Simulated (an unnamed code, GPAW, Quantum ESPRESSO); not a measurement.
# Monolayer T-CdBr2: surface electronic structure, part 2 of 8

Wanted: the bands by layer, the work function or ionisation potential, and valence spectra of monolayer T-CdBr2.

unnamed code, Quantum ESPRESSO 7.5 and GPAW 26.7.0; DFT, PBEsol, plane-wave PAW, default files, scalar-relativistic (the session's first sound run).

So far, gap on the k-mesh (eV): step 3 (relaxation) 3.31.

## 4. Bands by layer (continued)

A(k,E), top over k along the path and E. Zero: valence-band maximum.

Ten even steps from '_' (0.00 eV⁻¹) to '@' (1.74 eV⁻¹), each cell a mean:
```
________________..::__________::::::::::::::::::::__________
____________________::::::::::______________________________
____________________________________________________________
::::......::::::..________________........__________..::::::
__________________..::______..::..______........::..________
______________________::::::________________________________
____________________________________________________________
____________________________________________________________
____________________________________________________________
____________________________________________________________
____________________________________________________________
++==--------++******##%%@@%%##**====++++++++++++**++++++++++
__..::----++------##%%%%**%%%%%%@@##--..______________....__
____::----..::++++..__________..--::--++**++++++++==--::____
====------==--..__________________..::..__________::::--++==
====--::::____________________________..::::......::::----==
__________..::::::..::::::::::..::::::..____........________
::::::::::..__________________________....::::......::::::::
____________________________________________________________
____________________________________________________________
____________________________________________________________
____________________________________________________________
```
Columns: k along the path (Å⁻¹) from 0 to 2.47; rows upwards: E (eV) from -6.03 to 6.27.

A(k,E), middle over k along the path and E. Zero: valence-band maximum.

Ten even steps from '0' (0.00 eV⁻¹) to '9' (0.55 eV⁻¹), each cell a mean:
```
000000001200000245666666610000
000000000023223100000000000000
110000000000000000000000000001
977788875000000026674100036879
000000002560005630015877851000
000000000016761000000000000000
000000000000000000000000000000
000000000000000000000000000000
000000000000000000000000000000
000000000000000000000000000000
000000000000000000000000000000
765444665567876544656777767777
113334333777567887310000000111
002221376100000132367676764200
456778510000000002430000024564
874320000000000000024422234568
000013778789999777731123310000
777664100000000000146766666777
000000000000000000000000000000
000000000000000000000000000000
000000000000000000000000000000
000000000000000000000000000000
```
Columns: k along the path (Å⁻¹) from 0 to 2.47; rows upwards: E (eV) from -6.03 to 6.27.

Peaks of A(k,E) at the labelled points: for each region the eleven nearest the zero at most, each over 6 % of that point's highest, and the highest may be left out; weight and spread sum the levels within three half widths or 0.3 eV, so near peaks share levels. Peaks of the spectral function, the first 40 of 57 rows:

| point | weight on | E (eV) | A (1/eV) | weight near the peak | rms spread of levels (eV) |
| --- | --- | --- | --- | --- | --- |
| K | total | -3.45 | 6.376 | 1 | 0 |
| K | total | -2.19 | 12.53 | 2 | 0 |
| K | total | -1.81 | 6.608 | 1 | 0 |
| K | total | -0.35 | 12.73 | 2 | 0 |
| K | total | 4.53 | 6.356 | 1 | 0 |
| K | top | -3.45 | 1.595 | 0.25 | 0 |
| K | top | -2.19 | 3.601 | 0.573 | 0 |
| K | top | -1.81 | 2.452 | 0.374 | 0 |
| K | top | -0.35 | 4.045 | 0.636 | 0 |
| K | top | 4.53 | 1.568 | 0.247 | 0 |
| K | middle | -3.45 | 1.476 | 0.232 | 0 |
| K | middle | -2.19 | 2.579 | 0.415 | 0 |
| K | middle | -1.81 | 0.294 | 0.038 | 0 |
| K | middle | -0.35 | 1.841 | 0.289 | 0 |
| K | middle | 4.53 | 1.974 | 0.311 | 0 |
| Γ | total | -2.95 | 6.134 | 1 | 0 |
| Γ | total | -0.63 | 7.196 | 3 | 0.09 |
| Γ | total | -0.45 | 13.22 | 3 | 0.09 |
| Γ | total | -0.01 | 12.74 | 2 | 0 |
| Γ | total | 3.31 | 6.368 | 1 | 0 |
| Γ | total | 5.23 | 6.376 | 1 | 0 |
| Γ | top | -2.95 | 1.438 | 0.234 | 0 |
| Γ | top | -0.63 | 2.209 | 1.037 | 0.087 |
| Γ | top | -0.45 | 4.855 | 1.037 | 0.087 |
| Γ | top | -0.01 | 4.581 | 0.719 | 0 |
| Γ | top | 3.31 | 1.522 | 0.239 | 0 |
| Γ | top | 5.23 | 1.969 | 0.309 | 0 |
| Γ | middle | -2.95 | 1.817 | 0.297 | 0 |
| Γ | middle | -0.63 | 0.864 | 0.233 | 0.095 |
| Γ | middle | -0.45 | 0.728 | 0.233 | 0.095 |
| Γ | middle | -0.01 | 1.358 | 0.214 | 0 |
| Γ | middle | 3.31 | 1.417 | 0.223 | 0 |
| Γ | middle | 5.23 | 0.712 | 0.112 | 0 |
| M | total | -3.51 | 6.178 | 1 | 0 |
| M | total | -2.73 | 6.393 | 1 | 0 |
| M | total | -1.39 | 7.747 | 2 | 0.046 |
| M | total | -1.31 | 7.784 | 2 | 0.046 |
| M | total | -0.23 | 7.062 | 2 | 0.069 |
| M | total | -0.09 | 7.145 | 2 | 0.069 |
| M | total | 3.85 | 6.264 | 1 | 0 |

The DOS has structure finer than the step of the table below, so its rows give means over 1 eV, whole bins alone (the curve runs from -15.5 to 8.75 eV). Peaks (eV: height): total -13.2: 12.8, -6.6: 25.2, -1.3: 6.66, -0.4: 8.01; Br 4p -2.5: 2.92, -1.8: 4.57, -1.3: 6.40, -0.4: 7.64; Cd 4d -6.6: 24.5; Cd 5s -13.6: 0.311, -3.5: 1.43, 4.3: 2.19; Br 4s -13.2: 12.3.

* holds the states left over by the projection beside any projected weight of its own. The DOS by E, zero at the valence-band maximum; means over each step; values in states/eV/cell:

| E (eV) | total | Br 4p | Cd 4d | Cd 5s | Br 4s | Cd 5p* |
| --- | --- | --- | --- | --- | --- | --- |
| -14 | 0.338 | 0.00197 | 4.0e-4 | 0.0545 | 0.281 | 4.1e-5 |
| -13 | 3.66 | 0.0130 | 0.0645 | 0.0970 | 3.48 | 6.5e-4 |
| -12 | 0 | 0 | 0 | 0 | 0 | 0 |
| -11 | 0 | 0 | 0 | 0 | 0 | 0 |
| -10 | 0 | 0 | 0 | 0 | 0 | 0 |
| -9 | 0 | 0 | 0 | 0 | 0 | 0 |
| -8 | 0 | 0 | 0 | 0 | 0 | 0 |
| -7 | 7.08 | 0.235 | 6.79 | 0.00634 | 0.0382 | 0.00662 |
| -6 | 2.92 | 0.0460 | 2.85 | 0.00206 | 0.0232 | 0.00154 |
| -5 | 0 | 0 | 0 | 0 | 0 | 0 |
| -4 | 0.337 | 0.212 | 0.00934 | 0.108 | 0.00550 | 0.00175 |
| -3 | 2.04 | 1.41 | 0.0399 | 0.483 | 0.0804 | 0.0231 |
| -2 | 2.42 | 2.29 | 0.0394 | 0.00530 | 0.00518 | 0.0830 |
| -1 | 3.44 | 3.31 | 0.0451 | 0.00538 | 0.00466 | 0.0784 |
| 0 | 3.76 | 3.59 | 0.152 | 0.00120 | 0.00120 | 0.0158 |
| 1 | 0 | 0 | 0 | 0 | 0 | 0 |
| 2 | 0 | 0 | 0 | 0 | 0 | 0 |
| 3 | 0.0532 | 0.0146 | 8.5e-5 | 0.0299 | 0.00645 | 0.00207 |
| 4 | 1.78 | 0.591 | 0.00128 | 0.997 | 0.0586 | 0.129 |
| 5 | 0.226 | 0.0596 | 6.4e-5 | 0.0979 | 0.00380 | 0.0643 |
| 6 | 0.834 | 0.0165 | 9.9e-5 | 0.0130 | 0.00204 | 0.802 |
| 7 | 2.14 | 0.0403 | 3.6e-4 | 0.0145 | 0.00195 | 2.08 |
| 8 | 3.64 | 0.0509 | 4.0e-4 | 0.00349 | 8.2e-4 | 3.58 |

This run's widths, added to any smearing of the DOS itself: Gaussian 0.35 eV, Lorentzian 0.2 eV. Intensity against binding energy, zero at the valence-band maximum; values in % of the maximum within 13 eV:

| binding energy (eV) | 21.2 eV | 40.8 eV | 1486.7 eV | 5414.7 eV |
| --- | --- | --- | --- | --- |
| -1.0 | 2.34 | 0.188 | 0.448 | 0.879 |
| -0.5 | 7.50 | 0.533 | 1.36 | 2.69 |
| 0.0 | 63.0 | 4.21 | 11.1 | 22.1 |
| 0.5 | 88.1 | 5.54 | 15.2 | 30.7 |
| 1.0 | 50.4 | 2.83 | 8.39 | 17.4 |
| 1.5 | 58.6 | 3.24 | 9.73 | 20.3 |
| 2.0 | 37.5 | 2.22 | 6.39 | 13.3 |
| 2.5 | 32.0 | 1.93 | 5.57 | 11.8 |
| 3.0 | 22.7 | 1.63 | 4.99 | 13.2 |
| 3.5 | 25.5 | 1.96 | 5.81 | 15.6 |
| 4.0 | 3.58 | 0.589 | 1.09 | 2.30 |
| 4.5 | 1.35 | 0.633 | 0.796 | 1.17 |
| 5.0 | 0.995 | 1.03 | 1.13 | 1.35 |
| 5.5 | 1.16 | 2.27 | 2.34 | 2.50 |
| 6.0 | 3.81 | 11.8 | 11.8 | 11.9 |
| 6.5 | 28.3 | 92.5 | 92.5 | 92.4 |
| 7.0 | 11.3 | 33.0 | 33.1 | 33.2 |
| 7.5 | 1.36 | 3.62 | 3.66 | 3.77 |
| 8.0 | 0.571 | 1.31 | 1.35 | 1.47 |
| 8.5 | 0.350 | 0.693 | 0.734 | 0.872 |
| 9.0 | 0.249 | 0.432 | 0.477 | 0.638 |
| 9.5 | 0.191 | 0.297 | 0.350 | 0.547 |
| 10.0 | 0.155 | 0.219 | 0.284 | 0.538 |
| 10.5 | 0.129 | 0.170 | 0.256 | 0.604 |
| 11.0 | 0.110 | 0.140 | 0.264 | 0.780 |
| 11.5 | - | 0.124 | 0.328 | 1.19 |
| 12.0 | - | 0.128 | 0.547 | 2.34 |
| 12.5 | - | 0.233 | 1.77 | 8.41 |
| 13.0 | - | 1.89 | 19.1 | 93.7 |
| 13.5 | - | 1.17 | 13.2 | 65.3 |
| 14.0 | - | 0.175 | 1.60 | 7.79 |
| 14.5 | - | 0.0767 | 0.456 | 2.09 |
| 15.0 | - | 0.0538 | 0.241 | 1.04 |

Maxima picked by a test of local sharpness, so broad peaks and shoulders can be missing; peaks within 0.45 eV of a curve's cut are left out. Valence peaks, by row:

| photon energy (eV) | binding energy (eV) | height (% of the maximum within 13 eV) | main shell | its share (%) |
| --- | --- | --- | --- | --- |
| 21.2 | 6.626 | 31.15 | Cd 4d | 76.68 |
| 21.2 | 3.326 | 30.49 | Br 4p | 99.36 |
| 21.2 | 2.326 | 36.27 | Br 4p | 99.55 |
| 21.2 | 1.276 | 66.54 | Br 4p | 99.71 |
| 21.2 | 0.3263 | 100 | Br 4p | 99.57 |
| 40.8 | 6.576 | 100 | Cd 4d | 99.63 |
| 40.8 | 0.3263 | 6.485 | Br 4p | 74.53 |
| 1487 | 13.18 | 25.94 | Br 4s | 96.01 |
| 1487 | 6.576 | 100 | Cd 4d | 98.46 |
| 1487 | 3.326 | 6.914 | Br 4p | 69.34 |
| 1487 | 1.276 | 10.99 | Br 4p | 95.52 |
| 1487 | 0.3263 | 17.42 | Br 4p | 90.43 |
| 5415 | 13.18 | 127.4 | Br 4s | 98.48 |
| 5415 | 6.576 | 100 | Cd 4d | 95.42 |
| 5415 | 3.326 | 18.9 | Br 4p | 53.46 |
| 5415 | 2.326 | 13.03 | Br 4p | 92.4 |
| 5415 | 1.276 | 22.94 | Br 4p | 96.47 |
| 5415 | 0.3263 | 34.98 | Br 4p | 94.95 |

From the valence-band maximum. Planar mean, electrostatic potential against z:

| z (Å) | planar mean, electrostatic potential (eV) |
| --- | --- |
| 0 | 7.26 |
| 1 | 7.26 |
| 2 | 7.26 |
| 3 | 7.26 |
| 4 | 7.26 |
| 5 | 7.25 |
| 6 | 6.95 |
| 7 | -0.155 |
| 8 | -3.61 |
| 9 | -2.60 |
| 10 | -2.38 |
| 11 | -2.29 |
| 12 | 6.80 |
| 13 | 7.24 |
| 14 | 7.26 |
| 15 | 7.26 |
| 16 | 7.26 |
| 17 | 7.26 |

The intensity has structure finer than the step of the table below, so its rows give means over 1 eV, whole bins alone (the curve runs from -15.5 to 1.45 eV). Peaks (eV: height): Br K-beta valence -0.9: 100.0; Br K-beta valence, E along x -1.1: 97.9; Br K-beta valence, E along y -1.1: 97.9; Br K-beta valence, E along z -0.7: 106; Br L3-N1 -13.3: 99.5.

Shapes are the site's partial DOS without matrix elements, which overweights lines from ligand s bands. Table of intensity by emission energy less the core level's binding energy, zero at the valence-band maximum; means over each step; values in % of the unpolarised maximum:

| emission energy less the core level's binding energy (eV) | Br K-beta valence | Br K-beta valence, E along x | Br K-beta valence, E along y | Br K-beta valence, E along z | Br L3-N1 |
| --- | --- | --- | --- | --- | --- |
| -14 | 1.66 | 1.60 | 1.60 | 1.78 | 43.2 |
| -13 | 1.98 | 1.91 | 1.91 | 2.12 | 80.8 |
| -12 | 2.29 | 2.27 | 2.27 | 2.34 | 22.0 |
| -11 | 2.77 | 2.79 | 2.79 | 2.74 | 6.76 |
| -10 | 3.54 | 3.59 | 3.59 | 3.44 | 3.23 |
| -9 | 4.79 | 4.91 | 4.91 | 4.57 | 1.95 |
| -8 | 7.05 | 7.28 | 7.28 | 6.58 | 1.49 |
| -7 | 10.7 | 11.0 | 11.0 | 9.87 | 2.00 |
| -6 | 14.1 | 14.5 | 14.5 | 13.2 | 1.71 |
| -5 | 20.4 | 21.1 | 21.1 | 19.1 | 0.945 |
| -4 | 36.0 | 37.3 | 37.3 | 33.6 | 1.44 |
| -3 | 59.4 | 61.0 | 61.0 | 56.2 | 2.26 |
| -2 | 83.5 | 85.2 | 85.2 | 80.1 | 0.980 |
| -1 | 98.3 | 96.5 | 96.5 | 102 | 0.546 |
| 0 | 82.1 | 77.9 | 77.9 | 90.5 | 0.345 |

Sums over each group's atoms; left-over states aren't shared out by site. Site centres, by row:

| group | element | shell | occupied states | centre of occupied part (eV) | centre up to the window's top (eV) |
| --- | --- | --- | --- | --- | --- |
| layer 1 | Br | 4s | 1.961 | -12.86 | -12.54 |
| layer 1 | Br | 4p | 5.554 | -1.431 | -1.012 |
| layer 2 | Cd | 5s | 0.7629 | -5.331 | 0.4594 |
| layer 2 | Cd | 4d | 9.992 | -6.481 | -6.478 |
| layer 3 | Br | 4s | 1.961 | -12.86 | -12.54 |
| layer 3 | Br | 4p | 5.554 | -1.431 | -1.012 |

Shapes are the site's partial DOS without matrix elements, which overweights lines from ligand s bands. Emission peaks, by row:

| line | energy (eV) | height (%) |
| --- | --- | --- |
| Br K-beta valence | -0.8763 | 100 |
| Br K-beta valence, E along x | -1.026 | 97.94 |
| Br K-beta valence, E along y | -1.026 | 97.94 |
| Br K-beta valence, E along z | -0.6263 | 106.2 |
| Br L3-N1 | -13.23 | 100 |

The spectra weight each projected shell by its atomic cross section (Dirac–Hartree–Slater) and angular factor, for linear light with the analyser at 10° from the polarisation. Broadening, on top of any smearing of the DOS itself: a Gaussian of 0.35 eV and a Lorentzian of 0.2 eV plus 0 times the binding energy (full widths), Fermi edge at 300 K. Each atom is damped by exp[−depth/(λ cos θ)], θ = 30° from the normal, λ from the universal curve. Curves are cut 10 eV under the photon energy, above any shell that the free atom's threshold puts out of reach, or at the lower edge of the window: 11.2 eV at 21.2 eV, 15.5 eV at 40.8 eV, 15.5 eV at 1486.7 eV and 15.5 eV at 5414.7 eV. A star in tables and legends marks shells that hold the states left over by the projection (0.8 % of the filled ones), a stand-in for orbitals that the files don't project on. Dipole terms alone, which is rough above 3 keV; no background, satellites or final-state effects.

Share of each shell in the spectrum's area (%), by photon energy:

| shell | 21.2 eV | 40.8 eV | 1486.7 eV | 5414.7 eV |
| --- | --- | --- | --- | --- |
| Br 4s | 0.0 | 1.4 | 14.8 | 39.2 |
| Br 4p | 91.7 | 11.4 | 25.3 | 28.1 |
| Cd 5s | 0.0 | 0.1 | 0.8 | 2.5 |
| Cd 4d | 8.2 | 87.1 | 59.0 | 30.1 |

Regions along c: top from 10.2 to 14.6 Å, middle from 8.5 to 9.7 Å.

States with weight above 0.08 nearest the zero at K of the zone, within the window kept, -3.5 to 6.3 eV (levels that the program groups as degenerate share a row):

| E (eV) | weight, total | weight, top | weight, middle |
| --- | --- | --- | --- |
| -3.44 | 1.00 | 0.25 | 0.23 |
| -2.18 | 2.00 | 0.57 | 0.41 |
| -1.81 | 1.00 | 0.37 | 0.04 |
| -0.34 | 2.00 | 0.64 | 0.29 |
| 4.53 | 1.00 | 0.25 | 0.31 |

States with weight above 0.08 nearest the zero at Γ of the zone, within the window kept, -3.5 to 6.3 eV (levels that the program groups as degenerate share a row):

| E (eV) | weight, total | weight, top | weight, middle |
| --- | --- | --- | --- |
| -2.96 | 1.00 | 0.23 | 0.30 |
| -0.63 | 1.00 | 0.30 | 0.13 |
| -0.44 | 2.00 | 0.74 | 0.10 |
| 0.00 | 2.00 | 0.72 | 0.21 |
| 3.31 | 1.00 | 0.24 | 0.22 |
| 5.24 | 1.00 | 0.31 | 0.11 |

States with weight above 0.08 nearest the zero at M of the zone, within the window kept, -3.5 to 6.3 eV (levels that the program groups as degenerate share a row):

| E (eV) | weight, total | weight, top | weight, middle |
| --- | --- | --- | --- |
| -3.52 | 1.00 | 0.25 | 0.26 |
| -2.73 | 1.00 | 0.31 | 0.15 |
| -1.40 | 1.00 | 0.33 | 0.11 |
| -1.31 | 1.00 | 0.31 | 0.16 |
| -0.22 | 1.00 | 0.28 | 0.18 |
| -0.09 | 1.00 | 0.38 | 0.08 |
| 3.85 | 1.00 | 0.24 | 0.30 |
| 6.13 | 1.00 | 0.27 | 0.20 |

The largest force component on a free atom is 0.020 eV/Å, so the atoms are at rest for these settings too.

## 5. With spin–orbit coupling

This step: DFT, PBEsol, plane-wave PAW, default files, with spin-orbit coupling (unnamed code).

Spin–orbit coupling splits and shifts levels of heavy atoms, so the bands are solved again with spinors.

File input.yaml:

```yaml
crystal:
  lattice:
    - [4.01849903, 0.0, 0.0]
    - [-2.009249515, 3.480122245, 0.0]
    - [0.0, 0.0, 18.1276609276]
  atoms:
    - { symbol: Br, position: [0.0, 0.0, 0.5841349849] }
    - { symbol: Cd, position: [0.3333333333, 0.6666666667, 0.5] }
    - { symbol: Br, position: [0.6666666667, 0.3333333333, 0.4158650151] }
kpoints:
  mp_grid: { grid: [6, 6, 1] }
  band_path:
    path:
      - [0.3333333333333, 0.3333333333333, 0.0]
      - [0.0, 0.0, 0.0]
      - [0.5, 0.0, 0.0]
      - [0.3333333333333, 0.3333333333333, 0.0]
    npoints: 20
scf:
  occupations: { method: fermi_dirac, width: 0.02 }
  n_extra_bands: 16
hamiltonian:
  xc: pbesol
  pseudopotentials: { kind: paw_fr }
output:
  forces: true
  write_potential: true
  volumetric_format: []
  fatbands: true
magnetization:
  noncollinear: true
  spin_orbit: true
```

Command:

```console
dft run input.yaml --threads 8 --pin off --max-ram 14336MiB --backend cpu --events-out ev --progress --plain --runs-dir out
```

Numbers of over 12 decimals in the logs are rounded to 6 here.

What it wrote:

```text
[...]
non-collinear run that drives no moment, with spin-orbit: no starting moment large enough to seed its density (crystal.atoms[].spin), no starting occupations that ask for one, no magnetisation constraint and no magnetic field, so the semilocal B_xc is pinned to zero
Crystal: 3 atoms, lattice volume = 253.513 Å³
Basis set: ecut = 420 eV, 4945 PW (Γ), exchange–correlation on 54×54×250 points (8 copies of the dense FFT grid, shifted against one another)
Bands: 50, of which v1, the nominal top of the filled ones, is band 34 counted from 1 (33 counted from 0)
Symmetry: 12 space group operations + 12 with time reversal
[...]
k-points: 7 of 36
Projection manifold: j_resolved (fully-relativistic pseudo-atomic orbitals)
[...]
SCF iter   1: F=—  HF=-13663.355766 eV  |F-HF|=—  |Δ(HF+E_count)|=         —  Δρ=1.53e-2  dr2=1.48e0  dr2_m=0.00e0 (ungated)  ethr=3.10e-3  |M|=0.00e0 ∫|m|=0.00e0 μB  |m|>n=0.0e0 m-floor=0.0e0 τ_xc=0.0e0  β_m=0.30  ⟨swp⟩=10.0  Hψ=1044  notcnv=0  defer=16
[...]
spin=Noncollinear: Resta preconditioning applied to the charge; magnetization (m_x, m_y, m_z) channels mix plain (no charge-response kernel on spin).
SCF iter   2: F=—  HF=-13662.997188 eV  |F-HF|=—  |Δ(HF+E_count)|=   3.59e-1  Δρ=8.48e-3  dr2=2.83e-1  dr2_m=0.00e0 (ungated)  ethr=3.10e-3  |M|=0.00e0 ∫|m|=0.00e0 μB  |m|>n=0.0e0 m-floor=0.0e0 τ_xc=0.0e0  β_m=0.40  ⟨swp⟩=3.7  Hψ=294  notcnv=0  defer=68
[...]
SCF iter   7: F=-13662.905497 eV  HF=-13662.905497 eV  |F-HF|=7.82e-9  |Δ(HF+E_count)|=   6.33e-8  Δρ=2.94e-6  dr2=2.67e-8  dr2_m=0.00e0 (ungated)  ethr=2.94e-10  |M|=0.00e0 ∫|m|=0.00e0 μB  |m|>n=0.0e0 m-floor=0.0e0 τ_xc=0.0e0  ⟨swp⟩=21.7  Hψ=1648  notcnv=0
SCF 1 converged in 7 iterations: F = -13662.905497 eV  dr2 = 2.67e-8
[...]
SCF converged after 7 iterations
Magnetization: |M| = 0.0000 μB,  M = (+0.0000, +0.0000, +0.0000) μB
Absolute magnetization: 0.0000 μB (∫|m|)
  site 0: m = (+0.0000, +0.0000, +0.0000) μB, |m| = 0.0000 μB  (R = 1.15 Å)
  site 1: m = (+0.0000, +0.0000, +0.0000) μB, |m| = 0.0000 μB  (R = 1.15 Å)
  site 2: m = (+0.0000, +0.0000, +0.0000) μB, |m| = 0.0000 μB  (R = 1.15 Å)
Free energy (F): -13662.905497 eV
[...]
Internal energy: -13662.905497 eV  (E = F + TS)
E sigma→0 (E₀):  -13662.905497 eV
Fermi energy:    -1.672577 eV
[...]
--- Forces (eV/Å), atoms counted from 1 ---
  atom   1  Br    -0.00000000     0.00000000     0.02033707
  atom   2  Cd     0.00000000     0.00000000     0.00000000
  atom   3  Br    -0.00000000    -0.00000000    -0.02033707
  max |Σ_I F_I| component: 1.85e-17 eV/Å
--- Band table (eV; the first three rows and the last of 7) ---
  k-point 0: bands = [... 30 lower, -3.5691, -3.5691, -3.2524, -3.2524, -0.0931, -0.0931, 1.8155, 1.8155, ... 12 higher]
  k-point 1: bands = [... 30 lower, -3.8686, -3.8686, -3.3823, -3.3823, 0.5836, 0.5836, 2.6158, 2.6158, ... 12 higher]
  k-point 2: bands = [... 30 lower, -3.7755, -3.7755, -3.3987, -3.3987, 0.7312, 0.7312, 2.7247, 2.7247, ... 12 higher]
  k-point 6: bands = [... 30 lower, -3.7937, -3.7937, -3.6929, -3.6929, 1.1227, 1.1227, 4.1747, 4.1747, ... 12 higher]
```

It took 23 s on 8 threads of Arm Neoverse V2, shared host; peak memory 1.7 GiB.

Numbers from this step:

| Quantity | Value |
| --- | --- |
| free energy | -13662.9055 eV |
| Fermi energy | -1.673 eV |
| gap on the k-mesh | 3.159 eV |
| gap on the path | 3.159 eV |
| least direct gap on the path | 3.159 eV |
| valence top on path | 0 eV |
| ionisation potential, upper face | 7.102 eV |
| upper vacuum level less the lowest empty level (Kohn–Sham affinity) | 3.943 eV |
| ionisation potential, lower face | 7.102 eV |

Electronic bands along the path, in eV, zero at the valence-band maximum; v1 is the highest filled band, c1 the lowest empty one:

| point | v4 | v3 | v2 | v1 |
| --- | --- | --- | --- | --- |
| K | -0.54 | -0.54 | -0.44 | -0.44 |
| halfway | -0.55 | -0.55 | -0.32 | -0.32 |
| Γ | -0.32 | -0.32 | 0.00 | 0.00 |
| halfway | -0.58 | -0.58 | -0.14 | -0.14 |
| M | -0.48 | -0.48 | -0.14 | -0.14 |
| halfway | -0.56 | -0.56 | -0.31 | -0.31 |
| K | -0.54 | -0.54 | -0.44 | -0.44 |

Side by side:

| quantity | this run | base run | difference |
| --- | --- | --- | --- |
| ionisation potential, upper face (eV) | 7.1022 | 7.2627 | -0.160 |
| upper vacuum level less the lowest empty level (Kohn–Sham affinity) (eV) | 3.9429 | 3.9512 | -0.00830 |
| gap on the k-mesh (eV) | 3.1593 | 3.3115 | -0.152 |

The two runs differ clearly in the gap on the k-mesh: 3.16 eV against 3.31 eV.

[end of part 2 of 8]

[Logs are printed without paths, hosts, clocks, repeated set-up lines and the standing remarks that a program may print on its own settings, such as how far it seeks lower states.]

[Hosts, paths, dates, database ids (printed as entryN), source tags and the programs' standing remarks are cut or masked in the printed files.]

[Maps of the electrostatic potential energy from the unnamed code leave out the sawtooth potential of an applied field or a dipole correction, so their vacuum need not be flat; work functions include it.]
